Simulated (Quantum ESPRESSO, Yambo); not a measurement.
# Excitons of CdS (Hawleyite) on ever denser meshes, part 2 of 2

Aim: the absorption spectrum of CdS (Hawleyite) with electron-hole interaction, and what each part of the kernel does.

Quantum ESPRESSO 7.5 and Yambo 5.3.0; PBE and many-body steps on it, plane waves. Known limits of the many-body steps: not at the basis limit; no spin-orbit coupling; coarse k mesh; bindings not settled in the k mesh.

So far. Step 17 (Empty states on the mesh, 10×10×10 mesh, 25 bands): On this mesh the gap is 1.052 eV. Step 19 (k mesh (10×10×10)): The lowest state lies at 1.851 eV, 0.166 eV under the direct gap.

### Step 20. Triplet (no exchange term)

bse13.in reads:

```
optics
bss
bse
em1s
dipoles
rim_cut
RandQpts= 1000000
RandGvec= 1 RL
Chimod= "HARTREE"
BSKmod= "SEX"
BSEmod= "resonant"
BSSmod= "d"
BSENGexx= 1 RL
BSENGBlk= 4 Ry
% BSEQptR
 1 | 1 |
%
% BSEBands
 11 | 14 |
%
% BEnRange
 0 | 4 | eV
%
% BDmRange
 0.1 | 0.1 | eV
%
BEnSteps= 81
% BLongDir
 1 | 0 | 0 |
%
% BndsRnXs
 5 | 25 |
%
NGsBlkXs= 4 Ry
% LongDrXs
 1 | 1 | 1 |
%
% KfnQP_E
 0.965 | 1.0 | 1.0 |
%
WRbsWF
FFTGvecs= 42 Ry
```

On the command line:

```sh
$ OMP_NUM_THREADS=1 mpirun -n 4 yambo -F bse13.in -J bse13,bse12_W -C bse13 > bse13.log
```

The lowest triplet lies at 1.848 eV; without spin-orbit coupling triplets are dark, so no spectrum is read.

### Step 21. Spectrum in a wider window

bse14.in reads:

```
optics
bss
bse
em1s
dipoles
rim_cut
RandQpts= 1000000
RandGvec= 1 RL
Chimod= "HARTREE"
BSKmod= "SEX"
BSEmod= "resonant"
BSSmod= "h"
BSENGexx= 20 Ry
BSENGBlk= 4 Ry
% BSEQptR
 1 | 1 |
%
% BSEBands
 11 | 18 |
%
% BEnRange
 0 | 7 | eV
%
% BDmRange
 0.1 | 0.1 | eV
%
BEnSteps= 141
% BLongDir
 1 | 0 | 0 |
%
% BndsRnXs
 5 | 25 |
%
NGsBlkXs= 4 Ry
% LongDrXs
 1 | 1 | 1 |
%
% KfnQP_E
 0.965 | 1.0 | 1.0 |
%
BSHayTrs= -0.02
FFTGvecs= 42 Ry
```

On the command line:

```sh
$ OMP_NUM_THREADS=1 mpirun -n 4 yambo -F bse14.in -J bse14,bse12_W -C bse14 > bse14.log
```

Numbers from this step:

* transitions in the window: 15000
* direct gap of the transition levels: 2.017 eV

The ε₂ has structure finer than the step of the table below, so its rows give means over 0.25 eV, whole bins alone (the curve runs from 0 to 7 eV). Peaks (eV: height): BSE 1.850: 3.22, 2.500: 6.80, 3.450: 6.57, 4.300: 10.9, 4.750: 7.08, 5.500: 6.12, 6.050: 7.22; no electron-hole interaction 2.000: 1.90, 2.700: 3.25, 4.650: 6.54, 5.050: 6.75, 5.950: 6.11, 6.550: 8.91.

Field along x; broadening 0.1 eV; transition window only. Limits: finite bands, cutoff and mesh; no spin-orbit coupling; exciton not shown settled in the k mesh. Table of ε₂ by photon energy; means over each step:

| photon energy (eV) | BSE | no electron-hole interaction |
| --- | --- | --- |
| 0.25 | 0.0720 | 0.0459 |
| 0.50 | 0.0864 | 0.0529 |
| 0.75 | 0.107 | 0.0626 |
| 1.00 | 0.142 | 0.0769 |
| 1.25 | 0.210 | 0.101 |
| 1.50 | 0.421 | 0.155 |
| 1.75 | 1.85 | 0.382 |
| 2.00 | 1.60 | 1.40 |
| 2.25 | 1.53 | 0.622 |
| 2.50 | 4.94 | 0.949 |
| 2.75 | 2.69 | 2.43 |
| 3.00 | 3.22 | 1.56 |
| 3.25 | 4.34 | 1.66 |
| 3.50 | 5.48 | 1.89 |
| 3.75 | 5.18 | 2.67 |
| 4.00 | 7.07 | 2.85 |
| 4.25 | 8.60 | 3.07 |
| 4.50 | 5.67 | 4.14 |
| 4.75 | 5.83 | 5.07 |
| 5.00 | 3.83 | 5.45 |
| 5.25 | 3.59 | 5.09 |
| 5.50 | 5.49 | 3.67 |
| 5.75 | 5.09 | 4.84 |
| 6.00 | 6.06 | 5.45 |
| 6.25 | 6.09 | 5.08 |
| 6.50 | 5.69 | 8.00 |
| 6.75 | 4.83 | 7.82 |

The program warns that the window of bands cuts a degenerate level, which breaks the symmetry of states and spectrum.

### Step 22. The runs together

| run | mesh | transitions | broadening (eV) | direct gap (eV) | lowest state (eV) | binding (eV) | mesh cell's term (eV) | tallest peak (eV) | height |
| --- | --- | --- | --- | --- | --- | --- | --- | --- | --- |
| excitons | 4×4×4 | 192 | 0.1 | 2.017 | 1.800 | 0.217 | 0.250 | 1.80 | 33.7 |
| triplet (no exchange term) | 4×4×4 | 192 | 0.1 | 2.017 | 1.778 | 0.239 | 0.250 | - | - |
| k mesh (6×6×6) | 6×6×6 | 648 | 0.1 | 2.017 | 1.787 | 0.230 | 0.260 | 3.05 | 12.8 |
| triplet (no exchange term) | 6×6×6 | 648 | 0.1 | 2.017 | 1.779 | 0.238 | 0.260 | - | - |
| k mesh (8×8×8) | 8×8×8 | 1536 | 0.1 | 2.017 | 1.819 | 0.198 | 0.223 | 2.70 | 8.18 |
| triplet (no exchange term) | 8×8×8 | 1536 | 0.1 | 2.017 | 1.815 | 0.202 | 0.223 | - | - |
| k mesh (10×10×10) | 10×10×10 | 3000 | 0.1 | 2.017 | 1.851 | 0.166 | 0.186 | - | - |
| triplet (no exchange term) | 10×10×10 | 3000 | 0.1 | 2.017 | 1.848 | 0.168 | 0.186 | - | - |
| spectrum in a wider window | 10×10×10 | 15000 | 0.1 | 2.017 | - | - | - | 4.30 | 10.9 |

### Step 23. What came out

```yaml
excitons: lowest state 1.800 eV (not settled in the k mesh)
triplet_no_exchange_term: lowest state 1.778 eV (not settled in the k mesh)
k_mesh_6x6x6: lowest state 1.787 eV (not settled in the k mesh)
triplet_no_exchange_term: lowest state 1.779 eV (not settled in the k mesh)
k_mesh_8x8x8: lowest state 1.819 eV (not settled in the k mesh)
triplet_no_exchange_term: lowest state 1.815 eV (not settled in the k mesh)
k_mesh_10x10x10: lowest state 1.851 eV (not settled in the k mesh)
triplet_no_exchange_term: lowest state 1.848 eV (not settled in the k mesh)
spectrum_in_a_wider_window: tallest peak 4.3 eV
```

**Reading.** On the 4×4×4 mesh the lowest exciton lies at 1.800 eV, 0.217 eV below the direct gap; one cell of the mesh carries a screened Coulomb term of 0.25 eV, so this binding is not shown settled. Between the two densest meshes the binding falls by 0.87 of the fall in the mesh cell's term (the screened Coulomb energy of a charge repeated on the supercell that the mesh stands for). The binding is still 0.9 times that term, so the mesh does not resolve the exciton and no limit can be drawn. Triplet (no exchange term), against «excitons (4×4×4)»: the lowest state moves by −0.022 eV (keys changed: BSENGexx). Triplets are dark. k mesh (6×6×6), against «excitons (4×4×4)»: the lowest state moves by −0.013 eV. Triplet (no exchange term), against «k mesh (6×6×6)»: the lowest state moves by −0.008 eV (keys changed: BSENGexx). Triplets are dark. k mesh (8×8×8), against «k mesh (6×6×6)»: the lowest state moves by +0.032 eV. Triplet (no exchange term), against «k mesh (8×8×8)»: the lowest state stays within 0.01 eV (keys changed: BSENGexx). Triplets are dark. k mesh (10×10×10), against «k mesh (8×8×8)»: the lowest state moves by +0.032 eV. Triplet (no exchange term), against «k mesh (10×10×10)»: the lowest state stays within 0.01 eV (keys changed: BSENGexx). Triplets are dark. A rigid shift treats all transitions alike. In the G0W0 table the openings from the upper filled bands to the empty bands at the same k run from +0.96 to +1.21 eV (median +1.09), where the shift is +0.96 eV, so peaks stand off by such differences. Lines within a few meV of each other can be one level split by numerical noise, or distinct levels. Screening is static and electronic alone, and only transitions inside the band window count. The 4×4×4 mesh is coarse for this cell, which bears on the long-range parts of exchange and screening. The many-body steps are scalar-relativistic: spin-orbit coupling is not in them.

[Paths, hosts, dates, memory and timing lines, banners, echoed tables and standing remarks are left out of the program output.]

[Logs are printed without paths, hosts, clocks, repeated set-up lines and the standing remarks that a program may print on its own settings, such as how far it seeks lower states.]

[Runs of the session that timed out or met a known fault of the program may be left out.]

[Hosts, paths, dates, database ids (printed as entryN), source tags and the programs' standing remarks are cut or masked in the printed files.]
